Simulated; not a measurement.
**Charge state +1 of Be_Si in SiO2 (P3_121)**

How does the lattice of SiO2 (P3_121) respond to Be_Si at charge +1, and which states lie at the filling edge? The model is a cell of 72 host atoms with 1 Si taken out and 1 Be put in.

Method: plane-wave PAW DFT, r2SCAN; relaxation and single points of a defect supercell at fixed charge in a uniform background.

### Step 1. Starting point

The cell holds 72 atoms: 23 Si, 48 O and 1 Be. Its edges and angles: a = 9.842 Å, b = 9.842 Å, c = 10.833 Å, α = 90.0°, β = 90.0°, γ = 120.0°. It derives from SiO2 (space group P3_121). Nearest the centre at fractional (0.266, 0.266, 0.500): Be10 at 0.00 Å, O9 at 1.61 Å, O14 at 1.61 Å, O16 at 1.62 Å, O4 at 1.62 Å, Si30 at 3.06 Å, Si38 at 3.06 Å, Si12 at 3.06 Å. The cell carries charge +1.

Screening for the image-charge correction: ε∞ = (2.49, 2.49, 2.52), ε0 = (4.64, 4.64, 4.86), computed on the host (DFPT, PBEsol, on the r2SCAN cell), and a cell off the functional's own equilibrium shifts the ionic part.

The cell's shortest repeat is 9.8 Å.

Spin is on, and the cell's moment is fixed at 3 μB.

### Step 2. Relaxation, r2SCAN

Each atom starts 0.05 Å or so off its site in a random direction: a symmetric start keeps its symmetry, and would miss off-centre moves and Jahn–Teller distortions. Forces are taken at one point at (¼, ¼, ¼). The cell holds 1 electron fewer than the neutral one, with a uniform background that keeps it neutral on the whole. The moment is locked at 3 μB to get this spin state; other moments, where tried, are runs of their own.

Input file qp1_M3.relax/input.yaml:

```yaml
crystal:
  lattice:
    - [9.84220413, 0.0, 0.0]
    - [-4.92110207, 8.52359881, 0.0]
    - [0.0, 0.0, 10.83306953]
  atoms:
    - { symbol: Si, position: [0.26551436, 0.26551436, 0.0] }
    - { symbol: Si, position: [0.0, 0.23448564, 0.33333333] }
    - { symbol: Si, position: [0.23448564, 0.0, 0.16666667] }
    - { symbol: O, position: [0.13451903, 0.2066065, 0.39229212] }
    - { symbol: O, position: [0.2933935, 0.42791253, 0.05895878] }
    - { symbol: O, position: [0.07208747, 0.36548097, 0.22562545] }
    - { symbol: O, position: [0.2066065, 0.13451903, 0.10770788] }
    - { symbol: O, position: [0.36548097, 0.07208747, 0.27437455] }
    - { symbol: O, position: [0.42791253, 0.2933935, 0.44104122] }
    - { symbol: Be, position: [0.26551436, 0.26551436, 0.5] }
    - { symbol: Si, position: [0.0, 0.23448564, 0.83333333] }
    - { symbol: Si, position: [0.23448564, 0.0, 0.66666667] }
    - { symbol: O, position: [0.13451903, 0.2066065, 0.89229212] }
    - { symbol: O, position: [0.2933935, 0.42791253, 0.55895878] }
    - { symbol: O, position: [0.07208747, 0.36548097, 0.72562545] }
    - { symbol: O, position: [0.2066065, 0.13451903, 0.60770788] }
    - { symbol: O, position: [0.36548097, 0.07208747, 0.77437455] }
    - { symbol: O, position: [0.42791253, 0.2933935, 0.94104122] }
    - { symbol: Si, position: [0.26551436, 0.76551436, 0.0] }
    - { symbol: Si, position: [0.0, 0.73448564, 0.33333333] }
    - { symbol: Si, position: [0.23448564, 0.5, 0.16666667] }
    - { symbol: O, position: [0.13451903, 0.7066065, 0.39229212] }
    - { symbol: O, position: [0.2933935, 0.92791253, 0.05895878] }
    - { symbol: O, position: [0.07208747, 0.86548097, 0.22562545] }
    - { symbol: O, position: [0.2066065, 0.63451903, 0.10770788] }
    - { symbol: O, position: [0.36548097, 0.57208747, 0.27437455] }
    - { symbol: O, position: [0.42791253, 0.7933935, 0.44104122] }
    - { symbol: Si, position: [0.26551436, 0.76551436, 0.5] }
    - { symbol: Si, position: [0.0, 0.73448564, 0.83333333] }
    - { symbol: Si, position: [0.23448564, 0.5, 0.66666667] }
    - { symbol: O, position: [0.13451903, 0.7066065, 0.89229212] }
    - { symbol: O, position: [0.2933935, 0.92791253, 0.55895878] }
    - { symbol: O, position: [0.07208747, 0.86548097, 0.72562545] }
    - { symbol: O, position: [0.2066065, 0.63451903, 0.60770788] }
    - { symbol: O, position: [0.36548097, 0.57208747, 0.77437455] }
    - { symbol: O, position: [0.42791253, 0.7933935, 0.94104122] }
    - { symbol: Si, position: [0.76551436, 0.26551436, 0.0] }
    - { symbol: Si, position: [0.5, 0.23448564, 0.33333333] }
    - { symbol: Si, position: [0.73448564, 0.0, 0.16666667] }
    - { symbol: O, position: [0.63451903, 0.2066065, 0.39229212] }
    - { symbol: O, position: [0.7933935, 0.42791253, 0.05895878] }
    - { symbol: O, position: [0.57208747, 0.36548097, 0.22562545] }
    - { symbol: O, position: [0.7066065, 0.13451903, 0.10770788] }
    - { symbol: O, position: [0.86548097, 0.07208747, 0.27437455] }
    - { symbol: O, position: [0.92791253, 0.2933935, 0.44104122] }
    - { symbol: Si, position: [0.76551436, 0.26551436, 0.5] }
    - { symbol: Si, position: [0.5, 0.23448564, 0.83333333] }
    - { symbol: Si, position: [0.73448564, 0.0, 0.66666667] }
    - { symbol: O, position: [0.63451903, 0.2066065, 0.89229212] }
    - { symbol: O, position: [0.7933935, 0.42791253, 0.55895878] }
    - { symbol: O, position: [0.57208747, 0.36548097, 0.72562545] }
    - { symbol: O, position: [0.7066065, 0.13451903, 0.60770788] }
    - { symbol: O, position: [0.86548097, 0.07208747, 0.77437455] }
    - { symbol: O, position: [0.92791253, 0.2933935, 0.94104122] }
    - { symbol: Si, position: [0.76551436, 0.76551436, 0.0] }
    - { symbol: Si, position: [0.5, 0.73448564, 0.33333333] }
    - { symbol: Si, position: [0.73448564, 0.5, 0.16666667] }
    - { symbol: O, position: [0.63451903, 0.7066065, 0.39229212] }
    - { symbol: O, position: [0.7933935, 0.92791253, 0.05895878] }
    - { symbol: O, position: [0.57208747, 0.86548097, 0.22562545] }
    - { symbol: O, position: [0.7066065, 0.63451903, 0.10770788] }
    - { symbol: O, position: [0.86548097, 0.57208747, 0.27437455] }
    - { symbol: O, position: [0.92791253, 0.7933935, 0.44104122] }
    - { symbol: Si, position: [0.76551436, 0.76551436, 0.5] }
    - { symbol: Si, position: [0.5, 0.73448564, 0.83333333] }
    - { symbol: Si, position: [0.73448564, 0.5, 0.66666667] }
    - { symbol: O, position: [0.63451903, 0.7066065, 0.89229212] }
    - { symbol: O, position: [0.7933935, 0.92791253, 0.55895878] }
    - { symbol: O, position: [0.57208747, 0.86548097, 0.72562545] }
    - { symbol: O, position: [0.7066065, 0.63451903, 0.60770788] }
    - { symbol: O, position: [0.86548097, 0.57208747, 0.77437455] }
    - { symbol: O, position: [0.92791253, 0.7933935, 0.94104122] }
  host:
    repeats: [2, 2, 2]
    atoms:
      - { symbol: Si, position: [0.53102872, 0.53102872, 0.0] }
      - { symbol: Si, position: [0.0, 0.46897128, 0.66666667] }
      # ... 7 more atoms of the perfect host
total_charge: 1
basis:
  ecutwfc: 500
  xc_grid: 2
hamiltonian:
  xc: r2scan
  pseudopotentials: { kind: paw, paw: { folder: soft_1 } }
kpoints:
  mp_grid: { grid: [1, 1, 1], shift: [0.25, 0.25, 0.25] }
magnetization:
  spin_polarized: true
  initial_magnetization: 3
  spin_locking: { lock_magnetization: hard }
scf:
  occupations: { method: fixed }
  max_iter: 100
output:
  forces: true
  charged_corrections:
    epsilon: [2.49, 2.49, 2.52]
    static_epsilon: [4.64, 4.64, 4.86]
    defect_position: [0.265514, 0.265514, 0.5]
relax:
  f_tol: 0.02
  max_steps: 80
  random_displacement: { amplitude: 0.05, seed: 5769 }
checkpoint:
  write: "../qp1_M3.relax.run"
  compress: false
  write_wavefunctions: true
  write_every: 100000
```

On the command line:

```
$ dft run input.yaml --threads 4 --pin off --max-ram 15073MiB --backend cpu --events-out ev --progress --plain --runs-dir out
```

Numbers of over 12 decimals in the logs are rounded to 6 here.

What it wrote:

```text
[... repeated set-up lines and file paths are left out, and long positions are rounded to six places ...]
Warning: This run holds its total moment fixed (magnetization.spin_locking.lock_magnetization: hard) and mixes its density by anderson or broyden (scf.mixing.algorithm, typed or taken by auto). [...]
Engine: dft, aarch64-unknown-linux-gnu
Pseudopotentials: kind: paw
Pseudopotential: Si, paw, valence charge 4, recommended cutoff 500 eV (meta_gga), soft_1/Si.paw
Pseudopotential: O, paw, valence charge 6, recommended cutoff 500 eV (meta_gga), soft_1/O.paw
Pseudopotential: Be, paw, valence charge 2, recommended cutoff 500 eV (meta_gga), soft_1/Be.paw
Functional definition: r2SCAN
  parameter k0 = 0.174
  parameter k1 = 0.065
  parameter a1 = 4.9479
  exchange = r2scan_x(k0 = k0, k1 = k1, a1 = a1)
  correlation = r2scan_c
Crystal: 72 atoms, lattice volume = 908.797 Å³
Basis set: ecut = 500 eV, 23025 PW (Γ), exchange–correlation on 144×144×160 points (8 copies of the dense FFT grid, shifted against one another)
Bands: 264, of which v1, the nominal top of the filled ones, is band 191 counted from 1 (190 counted from 0)
Symmetry: 1 space group operations
k-points: 1
Non-local potential: Si, projectors of the file, l = 0: 2, l = 1: 2, l = 2: 1
Non-local potential: O, projectors of the file, l = 0: 2, l = 1: 2, l = 2: 1
Non-local potential: Be, projectors of the file, l = 0: 2, l = 1: 2, l = 2: 1
PAW form: soft (Blöchl's): semilocal exchange-correlation on the pseudo side does not see the compensation charge
PAW frozen core: Si, regenerated for the run's functional (the file was generated under x = pbe(κ = 0.804, μ = 0.219515), c = pbe(β = 0.066725))
PAW frozen core: O, regenerated for the run's functional (the file was generated under x = pbe(κ = 0.804, μ = 0.219515), c = pbe(β = 0.066725))
PAW frozen core: Be, regenerated for the run's functional (the file was generated under x = pbe(κ = 0.804, μ = 0.219515), c = pbe(β = 0.066725))
PAW one-centre angular grid: Si, 302 points (default); XC on 160 Gauss nodes
PAW one-centre angular grid: O, 302 points (default); XC on 160 Gauss nodes
PAW one-centre angular grid: Be, 302 points (default); XC on 224 Gauss nodes
Initial density: superposition of atomic densities (chi_scale 0.1, normalization cell, long waves kept (reshape's long-wave potential 0.10 eV rms))
Starting moments: Σ|m| = 3 μB on 72 of 72 sites
Initial wavefunctions: pseudopotential atomic-orbital guess
Functional: x = r2scan, c = r2scan; τ floored in thin density (d = 2e-4 eV/Å³)
SCF iter   1: F=—  HF=-42199.194554 eV  |F-HF|=—  |Δ(HF+E_count)|=         —  Δρ=6.95e-2 (↑6.71e-2 ↓6.95e-2)  dr2=1.48e2  dr2_τ=4.17e0  dr2_m=1.88e0  M=3.000 μB ∫|m|=3.104 μB  β_m=1.20  ethr=3.10e-3  ⟨swp⟩=6.5  Hψ=1874  notcnv=0  defer=138
preconditioner: auto → Resta (q_TF=auto, 2.360 Å⁻¹)  ε∞=2.6  [insulator: Δε(μ)=0.265 eV  Ē_g=18.965 eV  n_scr=212 (ndim 8)  ℏωp=24.0 eV  f_vac=0.004  ε∞_Penn≈2.6]
spin=Collinear: Resta preconditioning applied to the charge; magnetization (m = ρ↑ − ρ↓) channel mixes plain (no charge-response kernel on spin).
SCF iter   2: F=—  HF=-42169.943407 eV  |F-HF|=—  |Δ(HF+E_count)|=    2.93e1  Δρ=3.28e-2 (↑3.27e-2 ↓3.28e-2)  dr2=3.60e1  dr2_τ=4.54e-1  dr2_m=1.81e-1  M=3.000 μB ∫|m|=3.298 μB  β_m=1.20  ethr=3.10e-3  ⟨swp⟩=3.0  Hψ=939  notcnv=0  defer=140  κ⁻¹=1.0e0(r=1)
SCF iter   3: F=—  HF=-42168.025178 eV  |F-HF|=—  |Δ(HF+E_count)|=    1.92e0  Δρ=2.47e-2 (↑1.72e-2 ↓2.47e-2)  dr2=1.30e1  dr2_τ=1.90e-1  dr2_m=6.80e-1  M=3.000 μB ∫|m|=3.532 μB  β_m=1.20  ethr=3.10e-3  ⟨swp⟩=2.5  Hψ=908  notcnv=0  defer=140  κ⁻¹=1.1e-1(r=2)
SCF iter   4: F=—  HF=-42167.990253 eV  |F-HF|=—  |Δ(HF+E_count)|=   3.49e-2  Δρ=1.68e-2 (↑1.43e-2 ↓1.68e-2)  dr2=4.29e0  dr2_τ=1.07e-1  dr2_m=3.69e-1  M=3.000 μB ∫|m|=3.414 μB  β_m=1.20  ethr=3.10e-3  ⟨swp⟩=2.5  Hψ=689  notcnv=0  defer=141  κ⁻¹=5.9e-2(r=3)
SCF iter   5: F=—  HF=-42168.644879 eV  |F-HF|=—  |Δ(HF+E_count)|=   6.55e-1  Δρ=1.27e-2 (↑9.29e-3 ↓1.27e-2)  dr2=2.84e0  dr2_τ=5.20e-2  dr2_m=1.30e-1  M=3.000 μB ∫|m|=3.397 μB  β_m=1.20  ethr=1.12e-3  ⟨swp⟩=2.0  Hψ=551  notcnv=0  defer=141  κ⁻¹=9.0e-3(r=4)
SCF iter   6: F=—  HF=-42168.718008 eV  |F-HF|=—  |Δ(HF+E_count)|=   7.31e-2  Δρ=7.86e-3 (↑5.31e-3 ↓7.86e-3)  dr2=8.41e-1  dr2_τ=2.16e-2  dr2_m=9.53e-2  M=3.000 μB ∫|m|=3.365 μB  β_m=1.20  ethr=7.45e-4  ⟨swp⟩=2.5  Hψ=589  notcnv=0  defer=142  κ⁻¹=8.8e-3(r=5)
SCF iter   7: F=—  HF=-42168.804836 eV  |F-HF|=—  |Δ(HF+E_count)|=   8.68e-2  Δρ=3.85e-3 (↑2.13e-3 ↓3.85e-3)  dr2=2.81e-1  dr2_τ=4.77e-3  dr2_m=2.25e-2  M=3.000 μB ∫|m|=3.363 μB  β_m=1.20  ethr=2.21e-4  ⟨swp⟩=2.0  Hψ=549  notcnv=0  defer=142  κ⁻¹=2.3e-3(r=6)
SCF iter   8: F=—  HF=-42168.819138 eV  |F-HF|=—  |Δ(HF+E_count)|=   1.43e-2  Δρ=1.75e-3 (↑9.37e-4 ↓1.75e-3)  dr2=6.24e-2  dr2_τ=1.06e-3  dr2_m=6.08e-3  M=3.000 μB ∫|m|=3.366 μB  β_m=1.20  ethr=7.37e-5  ⟨swp⟩=2.5  Hψ=594  notcnv=0  defer=143  κ⁻¹=6.0e-4(r=7)
SCF iter   9: F=—  HF=-42168.825882 eV  |F-HF|=—  |Δ(HF+E_count)|=   6.74e-3  Δρ=1.20e-3 (↑6.49e-4 ↓1.20e-3)  dr2=2.32e-2  dr2_τ=5.36e-4  dr2_m=2.28e-3  M=3.000 μB ∫|m|=3.371 μB  β_m=1.20  ethr=1.64e-5  ⟨swp⟩=2.5  Hψ=706  notcnv=0  defer=143  κ⁻¹=1.8e-4(r=8)
[...]
relax step  10: F+E_penalty+E_count = -42172.16504518 eV  Δ(F+E_penalty+E_count) = +1.583e-4 eV  max|allowed force component| = 3.483e-2 eV/Å  Δτ_max = 0.0326 Å  (14 SCF iters, rejected (line search))
[...]
relax step  11: F+E_penalty+E_count = -42172.16649098 eV  Δ(F+E_penalty+E_count) = -1.288e-3 eV  max|allowed force component| = 1.679e-2 eV/Å  Δτ_max = 0.0156 Å  (13 SCF iters, accepted)
NSCF: frozen V_eff on 1 k-points
the band table was solved once a step of the walk had ended and its energy, with any forces and stress, was formed, with the checks that follow a solve (2912 applications of the Hamiltonian). They found nothing against the state; [...]
iter 1 solved again at ethr=1.03e-11 eV; its pass at ethr=3.10e-3 eV (dr2=3.92e-8 eV) is discarded
SCF iter   1: F=—  HF=-42172.166491 eV  |F-HF|=—  |Δ(HF+E_count)|=         —  Δρ=1.57e-6 (↑1.22e-6 ↓1.57e-6)  dr2=3.92e-8  dr2_τ=7.65e-10  dr2_m=1.71e-9  M=3.000 μB ∫|m|=3.352 μB  β_m=1.20  ethr=1.03e-11  ⟨swp⟩=1.0  Hψ=1468  notcnv=0
SCF iter   2: F=-42172.166491 eV  HF=-42172.166491 eV  |F-HF|=1.08e-8  |Δ(HF+E_count)|=   8.60e-9  Δρ=1.07e-6 (↑8.93e-7 ↓1.07e-6)  dr2=2.04e-8  dr2_τ=2.03e-10  dr2_m=2.23e-10  M=3.000 μB ∫|m|=3.352 μB  ethr=1.03e-11  ⟨swp⟩=3.0  Hψ=1072  notcnv=0
SCF 12 converged in 2 iterations: F = -42172.166491 eV  dr2 = 2.04e-8
NSCF: frozen V_eff on 1 k-points
the band table was solved once a step of the walk had ended and its energy, with any forces and stress, was formed, with the checks that follow a solve (1857 applications of the Hamiltonian). They found nothing against the state; [...]
SCF converged after 2 iterations
Stability not checked: this state was not tested for a lower state beside it, because the mixer in use, unlike msr1, does not test its closes by its own steps (another_mixer; see scf.mixing.algorithm and scf.lower_state_search)
Magnetization: 3.0000 μB (192.0000 up, 189.0000 down)
Absolute magnetization: 3.3515 μB (∫|ρ↑−ρ↓|, with the PAW one-centre terms)
Spin contamination: 0.0175 ħ² per cell (⟨S²⟩ above its minimum at these occupations)
Per-site moments (μB) at R_I (Å): [(-0.000138015, 0.664594), (-0.00356452, 0.662811), (-0.000132727, 0.663968), [... 69 left out ...]
Free energy (F): -42172.166491 eV
Harris-Foulkes:  -42172.166491 eV  (|F-HF|=1.08e-8)
Internal energy: -42172.166491 eV  (E = F + TS)
E sigma→0 (E₀):  -42172.166491 eV
Fermi energy:    1.856823 (↑ 1.844503, ↓ 1.856823) eV
--- Per-component energies (eV) ---
  E_band       = -1990.947467
  E_kinetic    = 9344.380769
  E_local      = -23381.392245  (includes V_loc(G=0)·N_el)
  E_nonlocal   = 2973.659884
  E_hartree    = 8559.172218
  E_xc         = -4671.731953
  E_vxc        = -6171.128443  (∫ρ·V_xc dr)
  E_paw        = -19940.642056  (= ΣΔE_a)
  E_vpaw       = -2262.145878  (= ΣTr[D̂ρ^β])
  E_aug_tail   = 0.013613  (compensation charges beyond the density's cutoff)
  E_vtau       = 387.319804  (kinetic-family band-sum trace: ∫τ·v_τ [+ j·A + Jᵃ·Aᵃ] dr)
  E_ewald      = -15052.323559
  E_core_change = -3.303162  (= ΣΔE_core)
  E_smearing   = -0.000000  (= −TS)
  E_closure    = 0.000000  (closes the sum)
  E_deformation_potential = 11.725398  (in the stress; not in F)
  Σ components = -42172.166491   (vs F -42172.166491, Δ=0.00e0)
--- Forces (eV/Å), atoms counted from 1 ---
  atom   1  Si    -0.00165576    -0.00275070    -0.00340769
  atom   2  Si     0.00346697     0.00118492     0.00203738
  [... 1 atom left out ...]
  atom   4  O     -0.00934353    -0.01124749    -0.01063850
  [... 4 atoms left out ...]
  atom   9  O      0.01065023     0.00142959    -0.00888925
  atom  10  Be     0.00174930     0.00070083     0.00280069
  [... 1 atom left out ...]
  atom  12  Si    -0.00219609     0.00409541     0.00138512
  [... 1 atom left out ...]
  atom  14  O     -0.00959473     0.01653963     0.01431936
  [... 1 atom left out ...]
  atom  16  O     -0.00041093    -0.01676330     0.00761735
  [... 13 atoms left out ...]
  atom  30  Si    -0.00898107     0.00332782     0.00328226
  [... 1 atom left out ...]
  atom  32  O      0.00370897    -0.00011682    -0.00000504
  [... 5 atoms left out ...]
  atom  38  Si     0.01163926    -0.00941881    -0.00720032
  [... 34 atoms left out ...]
  max |Σ_I F_I| component: 1.60e-3 eV/Å
--- Charged-cell corrections in eV (Makov–Payne, q = +1.000 e, ε = [4.640, 4.640, 4.860]) ---
  F (periodic)     = -42172.166491  (uncorrected; the corrections below are reported, never added to it)
  E_corr1          = +0.447975  (monopole, q²α_M/2ε̄L, of the cell on which ε is isotropic)
  F Makov-Payne    = -42171.718516  (F + E_corr1; no measured alignment; for a localised charge, not one spread in a band: unchecked)
  no potential alignment in this run, which stands beside a crystal: run the host's input off dft write-host-input, and read the two finished runs by dft place-levels (neither reads a slab, a wire or a sheet, whose cell leaves a vacuum)
--- Band table (eV) ---
  k-point 0 ↑: bands = ["-18.3961", "-18.3144", "-18.1768", "-18.1342", [... 256 left out ...] "14.8449", "14.9416", "14.9871", "15.0233"]
  k-point 0 ↓: bands = ["-18.2833", "-18.1882", "-18.1030", "-18.0647", [... 256 left out ...] "14.8729", "14.9688", "15.0094", "15.0493"]
--- Relaxed structure (11 steps of the walk, 9 accepted, 0 SCFs on fresh bases) ---
  F+E_penalty+E_count = -42172.16649098 eV   max|allowed force component| = 1.679e-2 eV/Å
  atoms:
    - { symbol: Si, position: [0.264667, 0.264287, 0.000106] }
    - { symbol: Si, position: [-0.003005, 0.236902, 0.334651] }
    [... 1 atom left out ...]
    - { symbol: O, position: [0.137874, 0.220362, 0.400088] }
    [... 4 atoms left out ...]
    - { symbol: O, position: [0.429812, 0.295467, 0.438919] }
    - { symbol: Be, position: [0.271791, 0.272637, 0.499752] }
    [... 1 atom left out ...]
    - { symbol: Si, position: [0.237888, -0.001068, 0.664928] }
    [... 1 atom left out ...]
    - { symbol: O, position: [0.295839, 0.431492, 0.561162] }
    [... 1 atom left out ...]
    - { symbol: O, position: [0.222153, 0.140043, 0.599507] }
    [... 13 atoms left out ...]
    - { symbol: Si, position: [0.227649, 0.499657, 0.670253] }
    [... 1 atom left out ...]
    - { symbol: O, position: [0.295633, 0.923780, 0.559586] }
    [... 5 atoms left out ...]
    - { symbol: Si, position: [0.498841, 0.227649, 0.330587] }
    [... 34 atoms left out ...]
```

The job ended after 9.2 min (4 threads of Arm Neoverse V1, shared host; peak memory 3.6 GiB).

Relaxation path:

```tsv
step	energy less that of the first step (eV)	largest force component (eV/Å)
1	0.0000	4.8382
2	-1.8935	2.9729
3	-3.1494	0.5752
4	-3.2078	0.8201
5	-3.3184	0.1783
6	-3.3296	0.0904
7	-3.3319	0.0409
8	-3.3317	0.0347
9	-3.3319	0.0406
10	-3.3317	0.0348
11	-3.3332	0.0168
```

Relaxation steps 8, 10 were tried and not accepted.

The atoms that moved most (Å, from the sites as typed, ahead of the random displacement, the mean shift of all atoms taken out):

```tsv
atom	dx	dy	dz	length
O16	0.127	0.049	-0.089	0.163
O4	-0.033	0.119	0.084	0.149
O34	-0.055	-0.053	-0.040	0.086
O40	-0.020	-0.074	0.038	0.085
Si30	-0.064	-0.001	0.038	0.075
Be10	0.028	0.063	-0.003	0.069
Si38	0.023	-0.056	-0.030	0.068
O50	-0.061	-0.005	-0.015	0.063
```

The largest force component ends at 0.0168 eV/Å, within the tolerance of 0.02 eV/Å. The energy fell by 3.33 eV, counted from the randomly displaced start.

Neighbours of Be10 at the end:

```tsv
atom	distance (Å)
O16	1.572
O4	1.578
O9	1.598
O14	1.604
Si38	3.088
Si30	3.092
Si12	3.110
Si2	3.112
```

(Part 1 of 2 ends here.)

[Logs are printed without paths, hosts, clocks, repeated set-up lines and the standing remarks that a program may print on its own settings, such as how far it seeks lower states.]

[Hosts, paths, dates, database ids (printed as entryN), source tags and the programs' standing remarks are cut or masked in the printed files.]

[A defect's name tells the site on which it was built; relaxed atoms can leave that site.]

[For some hosts the program warned that the k-mesh of the response run may be too coarse for force constants and the static dielectric constant; such warnings are not shown here.]
